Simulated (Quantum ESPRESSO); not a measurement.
# BaZrO3 (Pm-3m): functionals and potentials for phonons, part 3 of 4

Aim: how far do the phonons of BaZrO3 (Pm-3m) hang on the functional and the potentials?

Quantum ESPRESSO 7.5; DFT LDA, scalar-relativistic, plane waves, PseudoDojo norm-conserving pseudopotentials.

So far. Step 6 (Modes with the sum rule): The rule moves no optical mode by more than 0.1 cm⁻¹. Step 7 (Modes along a direction of q (1 0 0)): The field moves 3 modes; the highest of them now lies at 714 cm⁻¹, where the highest that moved away lay at 524.

In doubt: a PseudoDojo file used here is known to give poor structures and forces, so the values of those runs are not to be relied on.

## 8. Relaxing the cell and atoms, PBE, PseudoDojo NC

Each level has its own equilibrium cell, and frequencies belong to that cell.

The potential files change with the level, under the same file names as before.

This step: DFT PBE, scalar-relativistic, plane waves, PseudoDojo norm-conserving pseudopotentials (Quantum ESPRESSO 7.5).

relax.in reads:

```
 &control
    calculation='vc-relax',
    prefix='x',
    outdir='./tmp',
    pseudo_dir='./pseudo',
    tprnfor=.true.,
    tstress=.true.,
    forc_conv_thr=2.0d-05,
    etot_conv_thr=1.0d-07,
    nstep=40,
 /
 &system
    ibrav=1,
    celldm(1)=7.84169293,
    nat=5,
    ntyp=3,
    ecutwfc=101,
    occupations='fixed',
    nbnd=22,
 /
 &electrons
    conv_thr=1.0d-11,
    mixing_beta=0.7,
    electron_maxstep=100,
 /
 &ions
 /
 &cell
    press_conv_thr=0.2,
 /
ATOMIC_SPECIES
 Ba    137.3270  Ba.upf
 Zr     91.2240  Zr.upf
 O      15.9990  O.upf
ATOMIC_POSITIONS crystal
 Ba     0.000000000   0.000000000   0.000000000
 Zr     0.500000000   0.500000000   0.500000000
 O      0.000000000   0.500000000   0.500000000
 O      0.500000000   0.000000000   0.500000000
 O      0.500000000   0.500000000   0.000000000
K_POINTS automatic
 6 6 6 0 0 0
```

Launch:

```bash
> OMP_NUM_THREADS=1 mpirun -n 8 pw.x -nk 8 -in relax.in > relax.out
```

The log of the run:

```text
[banners, grids, parts of the stress and lines that vanish by symmetry left out]
[banner, memory and clock lines left out]
Program PWSCF v.7.5

[...]
kinetic-energy cutoff     =     101.0000  Ry
     charge density cutoff     =     404.0000  Ry
     scf convergence threshold =      1.0E-11
[...]
energy convergence thresh.=      1.0E-07
     force convergence thresh. =      2.0E-05
     press convergence thresh. =      2.0E-01
     Exchange-correlation= PBE
                           (   1   4   3   4   0   0   0)
[...]
48 Sym. Ops., with inversion, found
[...]
number of k points=    20
[...]
End of self-consistent calculation
[...]
highest occupied, lowest unoccupied level (ev):    10.3362   13.6225
!    total energy              =    -257.36386058 Ry
[...]
convergence has been achieved in  14 iterations
[...]
press convergence thresh. =      2.0E-01
     Exchange-correlation= PBE
                           (   1   4   3   4   0   0   0)
[...]
48 Sym. Ops., with inversion, found
[...]
number of k points=    20
[...]
End of self-consistent calculation
[...]
highest occupied, lowest unoccupied level (ev):     9.5857   12.7439
!    total energy              =    -257.37254537 Ry
[...]
convergence has been achieved in  20 iterations
[...]
atom    1 type  1   force =     0.00000000    0.00000000    0.00000000
     atom    2 type  2   force =     0.00000000    0.00000000    0.00000000
     atom    3 type  3   force =     0.00000000    0.00000000    0.00000000
     atom    4 type  3   force =     0.00000000    0.00000000    0.00000000
     atom    5 type  3   force =     0.00000000    0.00000000    0.00000000
     Total force =     0.000000     Total SCF correction =     0.000000
[...]
total   stress  (Ry/bohr**3)                   (kbar)     P=       -0.00
[...]
XML data file, charge density, pseudopotentials, collected wavefunctions
```

Run time: 71 s. Hardware: 8 MPI ranks of Arm Neoverse V2, shared host.

The steps of the relaxation:

```csv
step,energy less that of the first step (eV),largest force (eV/Å),pressure (GPa),volume (Å³)
1,0.0000,0.0000,9.57,71.46
2,-0.1157,0.0000,1.24,75.00
3,-0.1180,0.0000,0.11,75.56
4,-0.1181,0.0000,0.00,75.61
5,-0.1181,0.0000,0.00,75.61
6,-0.1182,0.0000,0.00,75.61
```

| conventional cell, symmetrised | before | after | change |
| --- | --- | --- | --- |
| a (Å) | 4.150 | 4.229 | +1.9 % |
| b (Å) | 4.150 | 4.229 | +1.9 % |
| c (Å) | 4.150 | 4.229 | +1.9 % |
| volume (Å³/atom) | 14.29 | 15.12 | +5.8 % |

The relaxed structure:

```xyz
5
Lattice="4.2286 0.0000 0.0000 0.0000 4.2286 0.0000 0.0000 0.0000 4.2286" Properties=species:S:1:pos:R:3 pbc="T T T"
Ba    0.0000    0.0000    0.0000
Zr    2.1143    2.1143    2.1143
O     0.0000    2.1143    2.1143
O     2.1143    0.0000    2.1143
O     2.1143    2.1143    0.0000
```

Numbers from this step:

| Item | Value |
| --- | --- |
| volume per atom | 15.12 Å³ |
| pressure | 0 GPa |
| gap on the k-mesh | 3.158 eV |

The volume changes by +5.8 % from the cell with which this run began.

## 9. Self-consistent run for the response, PBE, PseudoDojo NC

scf.in reads:

```
 &control
    calculation='scf',
    prefix='x',
    outdir='./tmp',
    pseudo_dir='./pseudo',
    tprnfor=.true.,
    tstress=.true.,
 /
 &system
    ibrav=1,
    celldm(1)=7.99093316,
    nat=5,
    ntyp=3,
    ecutwfc=84.0,
    occupations='fixed',
    nbnd=22,
 /
 &electrons
    conv_thr=1.0d-12,
    mixing_beta=0.7,
    electron_maxstep=100,
 /
ATOMIC_SPECIES
 Ba    137.3270  Ba.upf
 Zr     91.2240  Zr.upf
 O      15.9990  O.upf
ATOMIC_POSITIONS crystal
 Ba     0.000000000   0.000000000   0.000000000
 Zr     0.500000000   0.500000000   0.500000000
 O      0.000000000   0.500000000   0.500000000
 O      0.500000000   0.000000000   0.500000000
 O      0.500000000   0.500000000   0.000000000
K_POINTS automatic
 6 6 6 0 0 0
```

Launch:

```bash
> OMP_NUM_THREADS=1 mpirun -n 8 pw.x -nk 8 -in scf.in > scf.out
```

The log of the run:

```text
[banners, grids, parts of the stress and lines that vanish by symmetry left out]
[banner, memory and clock lines left out]
Program PWSCF v.7.5

[...]
kinetic-energy cutoff     =      84.0000  Ry
     charge density cutoff     =     336.0000  Ry
     scf convergence threshold =      1.0E-12
[...]
Exchange-correlation= PBE
                           (   1   4   3   4   0   0   0)
[...]
48 Sym. Ops., with inversion, found
[...]
number of k points=    20
[...]
End of self-consistent calculation
[...]
highest occupied, lowest unoccupied level (ev):     9.5857   12.7439
!    total energy              =    -257.37250489 Ry
[...]
convergence has been achieved in  14 iterations
[...]
atom    1 type  1   force =     0.00000000    0.00000000    0.00000000
     atom    2 type  2   force =     0.00000000    0.00000000    0.00000000
     atom    3 type  3   force =     0.00000000    0.00000000    0.00000000
     atom    4 type  3   force =     0.00000000    0.00000000    0.00000000
     atom    5 type  3   force =     0.00000000    0.00000000    0.00000000
     Total force =     0.000000     Total SCF correction =     0.000000
[...]
total   stress  (Ry/bohr**3)                   (kbar)     P=       -0.23
[...]
XML data file, charge density, pseudopotentials, collected wavefunctions
```

Run time: 9.8 s. Hardware: 8 MPI ranks; 78 s of CPU time.

This step gave:

- pressure: -0.02300 GPa

## 10. Linear response at Γ, PBE, PseudoDojo NC

It starts from a fresh copy of the ground state of step 9.

ph.in reads:

```
phonons
 &inputph
    prefix='x',
    outdir='./tmp',
    fildyn='g.dyn',
    tr2_ph=1.0d-18,
    epsil=.true.,
 /
0.000000000000 0.000000000000 0.000000000000
```

Launch:

```bash
> OMP_NUM_THREADS=1 mpirun -n 8 ph.x -nk 8 -in ph.in > ph.out
```

The log of the run:

```text
[banners, grids, parts of the stress and lines that vanish by symmetry left out]
[banner, memory and clock lines left out]
Program PHONON v.7.5

[...]
Exchange-correlation= PBE
                           (   1   4   3   4   0   0   0)
[...]
kinetic-energy cut-off    =      84.0000  Ry
     charge density cut-off    =     336.0000  Ry
     convergence threshold     =      1.0E-18
[...]
Exchange-correlation= PBE
                           (   1   4   3   4   0   0   0)
[...]
q = (   0.0000000   0.0000000   0.0000000 )
     49 Sym.Ops. (with q -> -q+G )
     G cutoff =  543.4687  (  52923 G-vectors)     FFT grid: ( 48, 48, 48)
     number of k points=    20
[...]
Mode symmetry, O_h (m-3m)  point group:
[...]
Dielectric constant
[...]
End of electric fields calculation
          Dielectric constant in cartesian axis
          (       4.856486055       0.000000000       0.000000000 )
[...]
freq (    2) =       0.537762 [THz] =      17.937803 [cm-1]
     freq (    3) =       0.537762 [THz] =      17.937803 [cm-1]
     freq (    4) =       2.905378 [THz] =      96.912988 [cm-1]
     freq (    5) =       2.905378 [THz] =      96.912988 [cm-1]
     freq (    6) =       2.905378 [THz] =      96.912988 [cm-1]
     freq (    7) =       5.489491 [THz] =     183.109703 [cm-1]
     freq (    8) =       5.489491 [THz] =     183.109703 [cm-1]
     freq (    9) =       5.489491 [THz] =     183.109703 [cm-1]
     freq (   10) =       5.861327 [THz] =     195.512821 [cm-1]
     freq (   11) =       5.861327 [THz] =     195.512821 [cm-1]
     freq (   12) =       5.861327 [THz] =     195.512821 [cm-1]
     freq (   13) =      14.149422 [THz] =     471.973910 [cm-1]
     freq (   14) =      14.149422 [THz] =     471.973910 [cm-1]
     freq (   15) =      14.149422 [THz] =     471.973910 [cm-1]
[...]
Mode symmetry, O_h (m-3m)  point group:
     freq (   1-   3) =         17.9  [cm-1]   --> T_1u G_15  G_4- I
     freq (   4-   6) =         96.9  [cm-1]   --> T_1u G_15  G_4- I
     freq (   7-   9) =        183.1  [cm-1]   --> T_1u G_15  G_4- I
     freq (  10-  12) =        195.5  [cm-1]   --> T_2u G_25  G_5-
     freq (  13-  15) =        472.0  [cm-1]   --> T_1u G_15  G_4- I
```

Run time: 5.8 min. Hardware: 8 MPI ranks; 46 min of CPU time.

Read from the output:

```yaml
miss_of_the_charge_sum_rule: 0.009260 e
largest_acoustic_frequency_at_the_zone_centre_before_the_sum_rule: 17.94 cm⁻¹
highest_optical_zone_centre_mode_no_lo_to_term: 472.0 cm⁻¹
lowest_optical_zone_centre_mode: 96.91 cm⁻¹
mean_high_frequency_dielectric_constant: 4.856
largest_born_charge_in_size_third_of_the_trace: 6.128 e
```

Born charge (rows field, columns displacement), before the sum rule (e), principal values of the symmetric part by kind of site:

| atom | atoms with these values | low | middle | high | mean |
| --- | --- | --- | --- | --- | --- |
| Ba1 | 1 | 2.73 | 2.73 | 2.73 | 2.73 |
| Zr2 | 1 | 6.13 | 6.13 | 6.13 | 6.13 |
| O3 | 3 | -4.87 | -2.00 | -2.00 | -2.96 |

In full for O3:

```
-4.87  0.00  0.00
 0.00 -2.00  0.00
 0.00  0.00 -2.00
```

The acoustic modes at Γ come out as far as 17.9 cm⁻¹ from zero, where they should vanish, a sizeable error of basis and grid; the Born charges miss their sum rule by 0.0093 e, which is good.

## 11. Modes with the sum rule, PBE, PseudoDojo NC

dynmat.in reads:

```
 &input
    fildyn='g.dyn',
    asr='simple',
    fileig='dynmat.eig',
    lperm=.true.,
 /
```

Launch:

```bash
> dynmat.x -in dynmat.in > dynmat.out
```

The log of the run:

```text
[banners, grids, parts of the stress and lines that vanish by symmetry left out]
[banner, memory and clock lines left out]
Program DYNMAT v.7.5

     Reading Dynamical Matrix from file g.dyn
     ...Force constants read
     ...epsilon and Z* read
     A direction for q was not specified:TO-LO splitting will be absent

     Polarizability (A^3 units)
     multiply by 0.437542 for Clausius-Mossotti correction
        23.204798    0.000000    0.000000
         0.000000   23.204798    0.000000
[...]
IR activities are in (D/A)^2/amu units

# mode   [cm-1]    [THz]      IR
    1     -0.00   -0.0000    0.0000
    2     -0.00   -0.0000    0.0000
[...]
14    469.70   14.0812   16.2457
   15    469.70   14.0812   16.2457

Electronic dielectric permittivity tensor (relative, adimensional)
[...]
... with zone-center polar mode contributions
[...]
0.000000   75.062719    0.000000
        -0.000000    0.000000   75.062719

[end of the log left out, with the tail of the file of modes that dynmat.x writes under the same name]
```

Wall time 0.47 s (1 thread).

This step gave:

```
highest optical zone-centre mode (no LO-TO term) : 469.7 cm⁻¹
lowest optical zone-centre mode                  : 91.54 cm⁻¹
mean static dielectric constant                  : 75.06
```

Unit eigenvectors of the mass-weighted matrix after the sum rule; no LO-TO term. Modes at Γ, with each element's share of the kinetic energy:

| mode | frequency (cm⁻¹) | symmetry | Ba % | Zr % | O % |
| --- | --- | --- | --- | --- | --- |
| 1 | 0.0 | acoustic | 50 | 33 | 17 |
| 2 | 0.0 | acoustic | 50 | 33 | 17 |
| 3 | 0.0 | acoustic | 50 | 33 | 17 |
| 4 | 91.5 | T1u | 43 | 9 | 48 |
| 5 | 91.5 | T1u | 43 | 9 | 48 |
| 6 | 91.5 | T1u | 43 | 9 | 48 |
| 7 | 181.0 | T1u | 7 | 57 | 36 |
| 8 | 181.0 | T1u | 7 | 57 | 36 |
| 9 | 181.0 | T1u | 7 | 57 | 36 |
| 10 | 190.1 | T2u | 0 | 0 | 100 |
| 11 | 190.1 | T2u | 0 | 0 | 100 |
| 12 | 190.1 | T2u | 0 | 0 | 100 |
| 13 | 469.7 | T1u | 0 | 1 | 99 |
| 14 | 469.7 | T1u | 0 | 1 | 99 |
| 15 | 469.7 | T1u | 0 | 1 | 99 |

With PBE and PseudoDojo NC the highest optical mode lies at 470 cm⁻¹, -10.5 % from the first level, in a cell 5.8 % larger.

(Part 3 of 4 ends here.)

[Host names and launcher messages were left out of these logs when they were recorded.]

[Logs are printed without paths, hosts, clocks, repeated set-up lines and the standing remarks that a program may print on its own settings, such as how far it seeks lower states.]

[Hosts, paths, dates, database ids (printed as entryN), source tags and the programs' standing remarks are cut or masked in the printed files.]
